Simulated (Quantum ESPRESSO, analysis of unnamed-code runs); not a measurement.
Entries from a set of simulations; values are calculated unless marked as measured.

MgAl2C2 (P-3m1):H_i (+1), modes by finite differences (Quantum ESPRESSO). The cell holds 91 atoms: 18 Mg, 36 Al, 36 C and 1 H. Cell: a = 10.125 Å, b = 10.125 Å, c = 11.543 Å, α = 90.0°, β = 90.0°, γ = 120.0°. It derives from MgAl2C2. Nearest the centre at fractional (0.500, 0.333, 0.345): C45 at 0.98 Å, Al33 at 1.06 Å, H91 at 1.64 Å, Al42 at 2.26 Å, Mg76 at 2.58 Å, Mg46 at 2.59 Å, C34 at 2.59 Å, C35 at 2.59 Å. The cell carries charge +1. The calculation used Quantum ESPRESSO plane-wave DFT, PBEsol, GBRV 1.5 PBEsol potentials; relaxation of all atoms of a defect supercell at fixed charge in a uniform background (and 2 further levels or steps) in Quantum ESPRESSO 7.5 and analysis of the unnamed code runs 0.2.0, with cutoff 612.256 eV, 224 bands, valence C: 4.0, Mg: 10.0, Al: 3.0, H: 1.0 e, potential kinds C: us, Mg: us, Al: us, H: us in one of its runs. The atoms displaced is 5. The highest modes are 2741, 711, 701, 554 cm⁻¹. The highest mode lies on are H91, share 0.93. It took 31 runs, 78 min in all on 4 MPI ranks of Arm Neoverse V2, shared host (the runs of this entry). The highest mode lies at 2741 cm⁻¹, with a share of 0.93 on H91. In the relaxed cell the nearest neighbours of H91 are C45 at 1.13 Å, Mg46 at 2.18 Å and Mg86 at 2.18 Å. The cell carries charge +1 in a uniform background. The program's warnings: negative rho. Limits: harmonic modes at zero temperature, one cell at the zone centre, and PBEsol's own bond lengths, which move frequencies by a few per cent; hydrogen in a bridge or a short hydrogen bond is strongly anharmonic, and modes on the outer displaced atoms depend on the cut.

[Hosts, paths, dates, database ids (printed as entryN), source tags and the programs' standing remarks are cut or masked in the printed files.]
